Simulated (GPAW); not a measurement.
## Dielectric function and optical constants of MnAs

Aim: the dielectric function of MnAs, and the optical constants that follow from it. The cell comes from an older database entry, whose edges can differ from later determinations, mostly by under a per cent.

Main program and level: GPAW 26.7.0; DFT, LDA, plane-wave PAW (GPAW data sets), scalar-relativistic, RPA, optical limit.

The database entry behind the starting cell differs from later determinations by our own check (0.1 to 0.3 % short, probably kX units), so it need not match the best structure at ambient conditions.

**1. The starting structure**

The structure is hexagonal, space group P6_3/mmc (No. 194). The conventional cell has a = 3.710 Å, b = 3.710 Å, c = 5.691 Å, α = 90.00°, β = 90.00°, γ = 120.00°. Nearest to As lie 6 Mn at 2.57 Å. Nearest to Mn lie 6 As at 2.57 Å and 2 Mn at 2.85 Å. Farther neighbours are not listed.

**2. Ground state**

The self-consistent density comes first; it also tells whether there is a gap, which decides the occupations and the need for a Drude term.

This step: DFT, LDA, plane-wave PAW (GPAW data sets), scalar-relativistic, ground state (GPAW 26.7.0).

Input file gs.py:

```python
from ase import Atoms
from ase.dft.bandgap import bandgap
from gpaw import GPAW, PW, FermiDirac

atoms = Atoms(['As', 'As', 'Mn', 'Mn'],
              cell=[[3.709999999977, 0.000000000000, 0.000000000000],
                    [-1.854999999988, 3.212954248020, 0.000000000000],
                    [0.000000000000, 0.000000000000, 5.691000000000]],
              scaled_positions=[[0.666666666667, 0.333333333333, 0.750000000000],
                                [0.333333333333, 0.666666666667, 0.250000000000],
                                [0.000000000000, 0.000000000000, 0.500000000000],
                                [0.000000000000, 0.000000000000, 0.000000000000]],
              pbc=[True, True, True])
atoms.set_initial_magnetic_moments([0.0, 0.0, 4.0, 4.0])
atoms.calc = GPAW(mode=PW(500), xc='LDA', kpts={'size': (9, 9, 4), 'gamma': True},
                  occupations=FermiDirac(0.05), maxiter=150, txt='gs.txt')
print('energy (eV)', atoms.get_potential_energy())
print('Fermi level (eV)', atoms.calc.get_fermi_level())
print('valence electrons', atoms.calc.get_number_of_electrons())
print('gap (eV)', bandgap(atoms.calc, output=None)[0])
print('direct gap (eV)', bandgap(atoms.calc, direct=True, output=None)[0])
print('moments', atoms.get_magnetic_moments().round(3).tolist())
atoms.calc.write('gs.gpw')
```

The run is started by

```console
OMP_NUM_THREADS=1 python gs.py
```

Numbers of over 12 decimals in the logs are rounded to 6 here.

Log:

```text
__  _  _
 | _ |_)|_||  |
 |__||  | ||/\| - 26.7.0

Versions:
  Python: 3.12.14
  ASE:    3.29.0
  Numpy:  2.5.5
  Scipy:  1.18.1
  Libxc:  7.0.0

Input parameters:
  mode=PW(ecut=500.0),
  kpts=MonkhorstPack(size=(9, 9, 4), gamma=True),
  maxiter=150,
  occupations=Occupations(name='fermi-dirac', width=0.05, fixmagmom=False),
  xc=XC(name='LDA')

Diagonalizing LCAO Hamiltonian
Converting LCAO to pw mode

            As

       Mns

       Mn

Atoms  # Å, Bohr magnetons
|   | symbol |         x |        y |        z |    initial magnetic moments |
| 0 |     As |  1.855000 | 1.070985 | 4.268250 | ( 0.0000,  0.0000,  0.0000) |
| 1 |     As | -0.000000 | 2.141969 | 1.422750 | ( 0.0000,  0.0000,  0.0000) |
| 2 |     Mn |  0.000000 | 0.000000 | 2.845500 | ( 0.0000,  0.0000,  4.0000) |
| 3 |     Mn |  0.000000 | 0.000000 | 0.000000 | ( 0.0000,  0.0000,  4.0000) |

Unit cell  # Å
| periodic |         x |        y |        z |  lengths |     angles |
|      yes |  3.710000 | 0.000000 | 0.000000 | 3.710000 |  90.000000 |
|      yes | -1.855000 | 3.212954 | 0.000000 | 3.710000 |  90.000000 |
|      yes |  0.000000 | 0.000000 | 5.691000 | 5.691000 | 120.000000 |

Number of symmetries: 12
Symmetry operations  # r_c * U_cc + t_c -> r_c
|    | kind |            matrix            |
|  0 |  σ   |  1, 1, 0,  0,-1, 0,  0, 0, 1 |
|  1 |  S6  |  1, 1, 0, -1, 0, 0,  0, 0,-1 |
|  2 |  E   |  1, 0, 0,  0, 1, 0,  0, 0, 1 |
|  3 |  C2  |  1, 0, 0, -1,-1, 0,  0, 0,-1 |
|  4 |  C2  |  0, 1, 0,  1, 0, 0,  0, 0,-1 |
|  5 |  C3  |  0, 1, 0, -1,-1, 0,  0, 0, 1 |
|  6 |  S6  |  0,-1, 0,  1, 1, 0,  0, 0,-1 |
|  7 |  σ   |  0,-1, 0, -1, 0, 0,  0, 0, 1 |
|  8 |  σ   | -1, 0, 0,  1, 1, 0,  0, 0, 1 |
|  9 |  i   | -1, 0, 0,  0,-1, 0,  0, 0,-1 |
| 10 |  C3  | -1,-1, 0,  1, 0, 0,  0, 0, 1 |
| 11 |  C2  | -1,-1, 0,  0, 1, 0,  0, 0,-1 |

BZ-sampling:
  Number of BZ points: 324
  Number of IBZ points: 43

  Monkhorst-Pack size: [9, 9, 4]
  Monkhorst-Pack shift: [0.0, 0.0, 0.125]

K-points  # in reciprocal-cell coordinates
|     |                                coordinates |     weight |
|   0 | (  0.00000000,   0.00000000,   0.00000000) | 0.00308642 |
|   1 | (  0.00000000,   0.00000000,   0.25000000) | 0.00617284 |
|   2 | (  0.00000000,   0.00000000,   0.50000000) | 0.00308642 |
|   3 | (  0.11111111,   0.00000000,  -0.25000000) | 0.01851852 |
|   4 | (  0.11111111,   0.00000000,   0.00000000) | 0.01851852 |
|   5 | (  0.11111111,   0.00000000,   0.25000000) | 0.01851852 |
|   6 | (  0.11111111,   0.00000000,   0.50000000) | 0.01851852 |
|   7 | (  0.22222222,  -0.11111111,   0.00000000) | 0.01851852 |
|   8 | (  0.22222222,  -0.11111111,   0.25000000) | 0.03703704 |
|   9 | (  0.22222222,  -0.11111111,   0.50000000) | 0.01851852 |
| ... |                                            |            |
|  42 | (  0.44444444,   0.44444444,   0.50000000) | 0.01851852 |

Plane wave coefficients: 1742
Cutoff: 500.0 eV

Spin-components: 2 (collinear spins)
Bands:           33
Projectors:      22
Spin-degeneracy: 1
Datatype:        complex128

Parallelization:
  kpt:    1
  domain: 1
  band:   1

Density:
  Valence electrons: 40.0
  Components: 2
  Grid points: [20 20 30]
  Charge: 0.0  # |e|

Potential:
  Grid points: [20 20 30]

species:
  As:
    name:    Arsenic
    id:
    Z:       33.0
    valence: 5
    core:    28
    charge:  0.0  # [|e|]
    compensation charges:
      type: gauss
      rc: 0.33  # [Å]
      lmax: 2
    cutoffs:
      filter: 1.87  # [Å]
      core: 2.96  # [Å]
    projectors
    | kind |    occ | energy [eV] | rcut [Å] |
    |   4s |  2.000 |     -14.691 |    1.058 |
    |   4p |  3.000 |      -5.342 |    1.058 |
    |    s |        |      12.520 |    1.058 |
    |    p |        |      21.869 |    1.058 |
    |    d |        |       0.000 |    1.058 |

    Using partial waves for As as LCAO basis

  Mn:
    name:    Manganese
    id:
    Z:       25.0
    valence: 15
    core:    10
    charge:  0.0  # [|e|]
    compensation charges:
      type: gauss
      rc: 0.38  # [Å]
      lmax: 2
    cutoffs:
      filter: 2.14  # [Å]
      core: 0.86  # [Å]
    projectors
    | kind |    occ | energy [eV] | rcut [Å] |
    |   3s |  2.000 |     -85.387 |    1.275 |
    |   4s |  2.000 |      -5.282 |    1.275 |
    |   3p |  6.000 |     -54.493 |    1.281 |
    |   4p |  0.000 |      -1.471 |    1.281 |
    |   3d |  5.000 |      -7.009 |    1.138 |
    |    d |        |      20.203 |    1.138 |

    Using partial waves for Mn as LCAO basis

Reference energy: -185750.759596  # eV

eigensolver:
  PPCG
  Converge bands: occupied
  niter=2

density mixing:
  MSR1-Mixer
  Pratt-step length: 0.05
  Maximum mixing coefficient: 0.75
  Old densities: 10
  SVD Regularization: 0.005
  Good broyden scale: 1.0
  Trust region scale: 1.0
  Backstep threshold: 4.0
  History deletion threshold: 6.0
  Fourier metric: weight=20.0, sigma=0.015

occupation numbers:
  Fermi-Dirac:
    width: 0.0500  # eV

poisson solver:
  ecut: 4000.0  # eV

xc functional:
  name: None

convergence criteria:
- Maximum [total energy] change in last 3 cyles: 0.0005 eV / valence electron
- Maximum integral of absolute [dens]ity change: 0.0001 electrons / valence electron
- Maximum integral of absolute [eigenst]ate change: 4e-08 eV^2 / valence electron
maximum number of iterations: 150

SCF iterations
|iter     |      energy | eigst |  dens |  magmom |
|iter:   1||  -32.617631 | +0.22 |       |  +8.0101|
|iter:   2||  -32.497329 | -1.99 | -1.04 |  +7.9230|
|iter:   3||  -32.448812 | -2.43 | -1.10 |  +7.3396|
|iter:   4||  -32.518178 | -2.65 | -1.33 |  +6.5059|
|iter:   5||  -32.532310 | -3.58 | -1.84 |  +6.1545|
|iter:   6||  -32.587528 | -3.31 | -2.22 |  +5.9484|
|iter:   7||  -32.537459 | -3.33 | -1.72 |  +5.9225|
|iter:   8||  -32.537854 | -4.48 | -2.33 |  +5.8304|
|iter:   9||  -32.537697c| -5.32 | -2.64 |  +5.8317|
|iter:  10||  -32.537709c| -6.68 | -3.40 |  +5.8277|
|iter:  11||  -32.537708c| -7.77c| -3.92 |  +5.8287|
|iter:  12||  -32.537707c| -7.54c| -4.51c|  +5.8292|

Converged in 12 steps
SCF loop duration: 81.350 s (6.779 s/step)
Energy contributions relative to reference atoms: (reference = -185750.759596)

Energy contributions:
  Kinetic:          14.682031
  Coulomb:         -13.333292
  Zero:              0.312408
  External:          0.000000
  Xc:              -34.185280
  Entropy:          -0.027150
  Spinorbit:         0.000000
  ----------------------------
  Free energy:     -32.551283
  Extrapolated:    -32.537707

dipole moment: (-8.341666, -14.448190, -12.795803)  # |e|*Ang

Total magnetic moment: (0.000000, 0.000000, 5.829182)

Local magnetic moments
|        x |        y |         z |
| 0.000000 | 0.000000 | -0.087840 |  # As   0
| 0.000000 | 0.000000 | -0.087840 |  # As   1
| 0.000000 | 0.000000 |  2.889370 |  # Mn   2
| 0.000000 | 0.000000 |  2.889368 |  # Mn   3

Fermi level: 7.424
Eigenvalues  # (at kpt = [0.000, 0.000, 0.000])
| band index |      eig [eV] | occ [0-1] |      eig [eV] | occ [0-1] |
|          0 |       -72.586 |     1.000 |       -69.502 |     1.000 |
|        ... |               |           |               |           |
|         12 |         3.421 |     1.000 |         4.649 |     1.000 |
|         13 |         4.237 |     1.000 |         6.276 |     1.000 |
|         14 |         4.820 |     1.000 |         7.141 |     0.997 |
|         15 |         4.821 |     1.000 |         7.141 |     0.997 |
|         16 |         5.017 |     1.000 |         7.368 |     0.753 |
|         17 |         5.017 |     1.000 |         7.368 |     0.753 |
|         18 |         5.918 |     1.000 |         8.061 |     0.000 |
|         19 |         5.919 |     1.000 |         8.061 |     0.000 |
|         20 |         7.298 |     0.925 |         8.556 |     0.000 |
|         21 |         8.004 |     0.000 |         8.557 |     0.000 |
|         22 |         8.004 |     0.000 |         8.886 |     0.000 |
|         23 |         8.903 |     0.000 |         9.922 |     0.000 |
|         24 |        10.471 |     0.000 |        11.462 |     0.000 |
|         25 |        10.472 |     0.000 |        11.842 |     0.000 |
|         26 |        11.283 |     0.000 |        11.842 |     0.000 |
|        ... |               |           |               |           |
|         32 |        17.965 |     0.000 |        18.825 |     0.000 |

No gap
No difference between direct/indirect transitions

--- standard output ---
energy (eV) -32.537707
Fermi level (eV) 7.424064
valence electrons 40.0
gap (eV) 0.0
direct gap (eV) 0.0
moments [-0.088, -0.088, 2.889, 2.889]
```

It took 87 s on 1 thread of Arm Neoverse V2, shared host; peak memory 0.24 GiB.

This step gave:

```
energy       : -32.54 eV
Fermi energy : 7.424 eV
electrons    : 40
site moments : -0.088, -0.088, 2.889, 2.889 μB
```

There are states at the Fermi level within the smearing, so the occupations stay smeared and the carriers get a Drude term.

**3. Bands for the response**

At the fixed density, many empty bands are solved on the mesh of the response, since the spectrum sums over them.

This step: DFT, LDA, plane-wave PAW (GPAW data sets), scalar-relativistic, bands at fixed density (GPAW 26.7.0).

Input file nscf.py:

```python
from ase.dft.bandgap import bandgap
from gpaw import GPAW, FermiDirac

calc = GPAW('gs.gpw').fixed_density(kpts={'size': (12, 12, 12), 'gamma': True}, nbands=60, convergence={'bands': 54},
                                    occupations=FermiDirac(0.05), txt='nscf.txt')
print('gap (eV)', bandgap(calc, output=None)[0])
print('direct gap (eV)', bandgap(calc, direct=True, output=None)[0])
print('top band over the Fermi level (eV)', min(calc.get_eigenvalues(kpt=k)[53] for k in range(len(calc.get_ibz_k_points()))) - calc.get_fermi_level())
calc.write('full.gpw', mode='all')
```

The run is started by

```console
OMP_NUM_THREADS=1 python nscf.py
```

Log:

```text
Diagonalizing LCAO Hamiltonian
Converting LCAO to pw mode
convergence criteria:
- Maximum integral of absolute [eigenst]ate change: 4e-08 eV^2 / valence electron
maximum number of iterations: 150

SCF iterations
|iter     |      energy | eigst |  dens |  magmom |
|iter:   1||             | +3.12 |       |  +5.8292|
|iter:   2||             | +1.91 |       |  +5.8292|
|iter:   3||             | +0.66 |       |  +5.8292|
|iter:   4||             | -0.59 |       |  +5.8292|
|iter:   5||             | -1.52 |       |  +5.8292|
|iter:   6||             | -2.50 |       |  +5.8292|
|iter:   7||             | -3.31 |       |  +5.8292|
|iter:   8||             | -3.97 |       |  +5.8292|
|iter:   9||             | -4.41 |       |  +5.8292|
|iter:  10||             | -4.78 |       |  +5.8292|
|iter:  11||             | -5.23 |       |  +5.8292|
|iter:  12||             | -5.56 |       |  +5.8292|
|iter:  13||             | -5.79 |       |  +5.8292|
|iter:  14||             | -6.01 |       |  +5.8292|
|iter:  15||             | -6.18 |       |  +5.8292|
|iter:  16||             | -6.41 |       |  +5.8292|
|iter:  17||             | -6.60 |       |  +5.8292|
|iter:  18||             | -6.82 |       |  +5.8292|
|iter:  19||             | -7.06 |       |  +5.8292|
|iter:  20||             | -7.19 |       |  +5.8292|
|iter:  21||             | -7.37 |       |  +5.8292|
|iter:  22||             | -7.60c|       |  +5.8292|
SCF steps: 22
  __  _  _
 | _ |_)|_||  |
 |__||  | ||/\| - 26.7.0

Versions:
  Python: 3.12.14
  ASE:    3.29.0
  Numpy:  2.5.5
  Scipy:  1.18.1
  Libxc:  7.0.0

Input parameters:
  mode=PW(ecut=500.0),
  convergence={'bands': 54},
  gpts=array([20, 20, 30]),
  kpts=MonkhorstPack(size=(12, 12, 12), gamma=True),
  maxiter=150,
  nbands=60,
  occupations=Occupations(name='fermi-dirac', width=0.05, fixmagmom=False),
  parallel={},
  xc=XC(name='LDA')

--- standard output ---
gap (eV) 0.0
direct gap (eV) 0.0
top band over the Fermi level (eV) 25.243946
```

The job ended after 15 min (1 thread; peak memory 0.9 GiB).

[end of part 1 of 2]

[Machine, clock and banner lines and Python warnings are left out of the logs.]

[Logs are printed without paths, hosts, clocks, repeated set-up lines and the standing remarks that a program may print on its own settings, such as how far it seeks lower states.]

[Hosts, paths, dates, database ids (printed as entryN), source tags and the programs' standing remarks are cut or masked in the printed files.]
